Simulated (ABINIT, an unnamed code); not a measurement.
# A GW chain in ABINIT: MgO (P6_3mc), part 3 of 3

Wanted: ground state, empty states, screening and self-energy for MgO (P6_3mc).

ABINIT 10.8.3; PBEsol and many-body steps on it, plane waves. Known limits of the many-body steps: not at the basis limit; coarse k mesh.

So far. Step 3 (Bands along the symmetry lines): The gap is 3.365 eV, as in the run before at this level. Step 4 (Empty states on the mesh, 3×3×2 mesh, 62 bands): On this mesh the gap is 3.365 eV.

### Step 5. Screening, 3×3×2 mesh, 58 bands, screening to 119.7 eV

The RPA dielectric matrix is built and inverted for each q.

This step: RPA screening on PBEsol, plane waves, norm-conserving pseudopotentials.

run.abi

```
acell 3*1.0 Angstrom
rprim 
  3.307786986490 0.000000000027 0.000000000000
  -1.653893493269 2.864627560595 0.000000000000
  0.000000000000 0.000000000000 4.982881670000
ntypat 2
znucl 12 8
natom 4
typat 1 1 2 2
xred 
  0.333333333333 0.666666666667 0.002159740000
  0.666666666667 0.333333333333 0.502159740000
  0.333333333333 0.666666666667 0.402440260000
  0.666666666667 0.333333333333 0.902440260000
pp_dirpath "pseudos"
pseudos "Mg.upf, O.upf"
ecut 38
ngkpt 3 3 2
nshiftk 1
shiftk 0 0 0
kptopt 1
chksymbreak 0
istwfk *1
occopt 1
irdwfk 1
optdriver 3
nband 58
ecuteps 4.4
inclvkb 2
awtr 1
symchi 1
indata_prefix "in"
outdata_prefix "out"
tmpdata_prefix "tmp"
```

Command:

```sh
OMP_NUM_THREADS=1 mpirun -n 4 abinit run.abi > log
```

Numbers of over 12 decimals in the logs are rounded to 6 here.

Log:

```text
.Version 10.8.3 of ABINIT. v10.8.2 released Aug 2026.

 Symmetries : space group P6_3 m c (#186); Bravais hP (primitive hexag.)
[... echo of the input left out ...]
== DATASET  1 ==================================================================
-   mpi_nproc: 4, omp_nthreads: 1 (-1 if OMP is not activated)

--- !DatasetInfo
iteration_state: {dtset: 1, }
dimensions: {natom: 4, nkpt: 6, mband: 58, nsppol: 1, nspinor: 1, nspden: 1, mpw: 3588, }
cutoff_energies: {ecut:  38.0, pawecutdg:  -1.0, }
electrons: {nelect:   3.20000000E+01, charge:   0.00000000E+00, occopt:   1.00000000E+00, tsmear:   1.00000000E-02, }

 SCREENING: Calculation of the susceptibility and dielectric matrices

 Based on a program developped by R.W. Godby, V. Olevano, G. Onida, and L. Reining.
 Incorporated in ABINIT by V. Olevano, G.-M. Rignanese, and M. Torrent.
.Using double precision arithmetic ; gwpc =  8

[... cell and pseudopotentials left out ...]
--------------------------------------------------------------------------------

 ==== K-mesh for the wavefunctions ====
 Number of points in the irreducible wedge :     6
[... list of points left out ...]
 Together with 12 symmetry operations and time-reversal symmetry
 yields    18 points in the full Brillouin Zone.

 ==== Q-mesh for the screening function ====
 Number of points in the irreducible wedge :     6
[... list of points left out ...]
 Together with 12 symmetry operations and time-reversal symmetry
 yields    18 points in the full Brillouin Zone.

 setmesh: FFT mesh size selected  =    24x   24x   36
          total number of points  =        20736

 vcoul_init : cutoff-mode = AUXILIARY_FUNCTION
 q-points for optical limit:   1
     1)      0.000010    0.000020    0.000030

- screening: taking advantage of time-reversal symmetry
- Maximum band index for partially occupied states nbvw = 16
- Remaining bands to be divided among processors   nbcw = 42
- Number of bands treated by each node ~10

 Number of electrons calculated from density =   32.0000; Expected =   32.0000
 average of density, n =  0.100431
 r_s =    1.3346
 omega_plasma =   30.5696 [eV]

 calculating chi0 at frequencies [eV] :
  1    0.000000E+00    0.000000E+00
  2    0.000000E+00    3.056956E+01

--------------------------------------------------------------------------------
  q-point number  1        q = ( 0.000000, 0.000000, 0.000000) [r.l.u.]
--------------------------------------------------------------------------------
[... chi0 elements left out ...]
 For q-point:  0.000010 0.000020 0.000030
  dielectric constant =   3.1572
  dielectric constant without local fields =   3.3790

  Average fulfillment of the sum rule on Im[epsilon] for q-point    1 :     35.34  [%]
[... wings left out ...]
  q-point number  2        q = ( 0.333333, 0.000000, 0.000000) [r.l.u.]
--------------------------------------------------------------------------------
[... chi0 elements left out ...]
  Average fulfillment of the sum rule on Im[epsilon] for q-point    2 :     41.64  [%]

 [... 4 further q-points ...]
```

This step gave:

```
ε∞ with local fields, on this mesh, along the program's q direction : 3.157
the same without local fields                                       : 3.379
plasma frequency                                                    : 30.57 eV
plane waves in the screening matrix                                 : 135
```

Local fields lower ε∞ by 7 %. On a Γ-centred mesh this coarse the value itself is usually too large, while a short band sum pulls it down.

### Step 6. Self-energy, 3×3×2 mesh, 58 bands, screening to 119.7 eV

The self-energy is evaluated for the states that the input lists, and the levels follow from it, in one-shot runs by the linearised quasiparticle equation.

This step: G0W0 on PBEsol, plane waves, norm-conserving pseudopotentials.

run.abi: that of step 5 with these lines changed.

```diff
@@ -25,8 +25,15 @@
 irdwfk 1
-optdriver 3
+optdriver 4
 nband 58
+gwcalctyp 0
+ecutsigx 38
+symsigma 1
+nkptgw 1
+kptgw 
+  0.0000000000 0.0000000000 0.0000000000
+bdgw 
+  14 18
 ecuteps 4.4
-inclvkb 2
-awtr 1
-symchi 1
+irdscr 1
+ppmodel 1
 indata_prefix "in"
```

Log:

```text
.Version 10.8.3 of ABINIT. v10.8.2 released Aug 2026.

 Symmetries : space group P6_3 m c (#186); Bravais hP (primitive hexag.)
[... echo of the input left out ...]
== DATASET  1 ==================================================================
-   mpi_nproc: 4, omp_nthreads: 1 (-1 if OMP is not activated)

--- !DatasetInfo
iteration_state: {dtset: 1, }
dimensions: {natom: 4, nkpt: 6, mband: 58, nsppol: 1, nspinor: 1, nspden: 1, mpw: 3588, }
cutoff_energies: {ecut:  38.0, pawecutdg:  -1.0, }
electrons: {nelect:   3.20000000E+01, charge:   0.00000000E+00, occopt:   1.00000000E+00, tsmear:   1.00000000E-02, }

 SIGMA: Calculation of the GW corrections

 Based on a program developped by R.W. Godby, V. Olevano, G. Onida, and L. Reining.
 Incorporated in ABINIT by V. Olevano, G.-M. Rignanese, and M. Torrent.
.Using double precision arithmetic ; gwpc =  8

[... cell and pseudopotentials left out ...]
--------------------------------------------------------------------------------

 ==== K-mesh for the wavefunctions ====
 Number of points in the irreducible wedge :     6
[... list of points left out ...]
 Together with 12 symmetry operations and time-reversal symmetry
 yields    18 points in the full Brillouin Zone.

 ==== Q-mesh for screening function ====
 Number of points in the irreducible wedge :     6
[... list of points left out ...]
 Together with 12 symmetry operations and time-reversal symmetry
 yields    18 points in the full Brillouin Zone.

 vcoul_init : cutoff-mode = AUXILIARY_FUNCTION
 q-points for optical limit:   1
     1)      0.000010    0.000020    0.000030
 setmesh: FFT mesh size selected  =    32x   32x   54
          total number of points  =        55296

 Number of electrons calculated from density =   32.0000; Expected =   32.0000
 average of density, n =  0.100431
 r_s =    1.3346
 omega_plasma =   30.5696 [eV]

 === KS Band Gaps ===
  >>>> For spin  1
   Minimum direct gap =   3.3649 [eV], located at k-point      :   0.0000  0.0000  0.0000
   Fundamental gap    =   3.3649 [eV], Top of valence bands at :   0.0000  0.0000  0.0000
                                       Bottom of conduction at :   0.0000  0.0000  0.0000
 SIGMA fundamental parameters:
 PLASMON POLE MODEL  1
 number of plane-waves for SigmaX                 3549
 number of plane-waves for SigmaC and W            135
 number of plane-waves for wavefunctions          3549
 number of bands                                    58
 number of independent spin polarizations            1
 number of spinorial components                      1
 number of k-points in IBZ                           6
 number of q-points in IBZ                           6
 number of symmetry operations                      12
 number of k-points in BZ                           18
 number of q-points in BZ                           18
 number of frequencies for dSigma/dE                 9
 frequency step for dSigma/dE [eV]                0.25
 number of omega for Sigma on real axis              0
 max omega for Sigma on real axis  [eV]           0.00
 zcut for avoiding poles [eV]                     0.10

 EPSILON^-1 parameters (SCR file):
 dimension of the eps^-1 matrix on file            135
 dimension of the eps^-1 matrix used               135
 number of plane-waves for wavefunctions          3549
 number of bands                                    58
 number of q-points in IBZ                           6
 number of frequencies                               2
 number of real frequencies                          1
 number of imag frequencies                          1

 matrix elements of self-energy operator (all in [eV])

 Perturbative Calculation

--- !SelfEnergy_ee
iteration_state: {dtset: 1, }
kpoint     : [   0.000,    0.000,    0.000, ]
spin       : 1
KS_gap     :    3.365
QP_gap     :    5.302
Delta_QP_KS:    1.937
data: !SigmaeeData |
     Band     E0 <VxcDFT>   SigX SigC(E0)      Z dSigC/dE  Sig(E)    E-E0       E
       14   1.814 -19.089 -24.713   4.524   0.792  -0.263 -19.960  -0.871   0.943
       15   1.814 -19.089 -24.713   4.524   0.792  -0.263 -19.960  -0.871   0.943
       16   2.259 -19.448 -24.889   4.444   0.794  -0.259 -20.240  -0.792   1.467
       17   5.624 -10.879  -6.575  -2.962   0.853  -0.172  -9.734   1.145   6.769
       18  10.677 -10.754  -5.463  -3.498   0.853  -0.172  -9.224   1.529  12.207

== END DATASET(S) ==============================================================
================================================================================

 -outvars: echo values of variables after computation  --------
           etotal      0.0000000000E+00
            nband          58
             nkpt           6
          spgroup         186
 [... the other variables as echoed above ...]

 Calculation completed.
```

Numbers from this step:

```yaml
g0w0_gap_on_the_points_computed: 5.302 eV
starting_gap_on_the_mesh: 3.365 eV
k_of_the_valence_top: 0, 0, 0
k_of_the_conduction_bottom: 0, 0, 0
z_at_the_valence_top: 0.794
z_at_the_conduction_bottom: 0.853
least_direct_g0w0_gap_on_the_computed_points: 5.302 eV
```

The gap on the mesh goes from 3.36 eV to 5.30 eV, a correction of +1.94 eV.

Limits: finite bands, cutoff and mesh; coarse k mesh. v1 is the top filled band, c1 the lowest empty one. The levels before and after the correction (eV, zero at the valence-band top of each column):

```csv
,conduction bottom,valence top
Kohn-Sham,3.36,0.00
G0W0,5.30,0.00
```

```
             level  energy (eV)
Kohn-Sham  Γ v3-v2       -0.445
Kohn-Sham     Γ v1        0.000
Kohn-Sham     Γ c1        3.365
Kohn-Sham     Γ c2        8.419
     G0W0  Γ v3-v2       -0.524
     G0W0     Γ v1        0.000
     G0W0     Γ c1        5.302
     G0W0     Γ c2       10.740
```

### Step 8. What came out

```json
{
 "PBEsol gap": "3.36 eV, direct",
 "G0W0 gap on the mesh": "5.30 eV",
 "GW settings": "3×3×2 mesh, 58 bands, screening to 119.7 eV, Godby-Needs plasmon pole",
 "known limits": "not at the basis limit; coarse k mesh"
}
```

What this shows: G0W0 moves the gap on the mesh from 3.36 eV to 5.30 eV (+1.94 eV), with Z of 0.79 and 0.85 at the edges. Local fields lower the RPA ε∞ on this mesh from 3.38 to 3.16; a Γ-centred mesh this coarse tends to raise both, most where the direct gap is narrow, while a short band sum lowers them. Only 1 of the mesh's irreducible points was corrected, so a valley elsewhere could overtake. Bands and cutoff are finite, so the gap is not at the basis limit. The miss can reach some tenths of an eV and take either sign; the mesh is an error of its own. In the G0W0 run levels were corrected at 1 k point alone, so a gap called «on the mesh» is the least over those, and an edge elsewhere would be missed. The 3×3×2 mesh is coarse for this cell, which bears on the long-range parts of exchange and screening.

[Paths, hosts, dates, memory and timing lines, banners, echoed tables and standing remarks are left out of the program output.]

[Logs are printed without paths, hosts, clocks, repeated set-up lines and the standing remarks that a program may print on its own settings, such as how far it seeks lower states.]

[Runs of the session that timed out or met a known fault of the program may be left out.]

[Hosts, paths, dates, database ids (printed as entryN), source tags and the programs' standing remarks are cut or masked in the printed files.]

[G0W0 gaps are taken among the corrected bands and points alone; a level outside them can change the order at an edge.]

[Where the unnamed code stands beside ABINIT at settings called matched, ABINIT's density can come from a denser mesh and the files from another edition; pairs whose starting gaps differed by over 0.03 eV were left out, so agreement reads better than it is.]
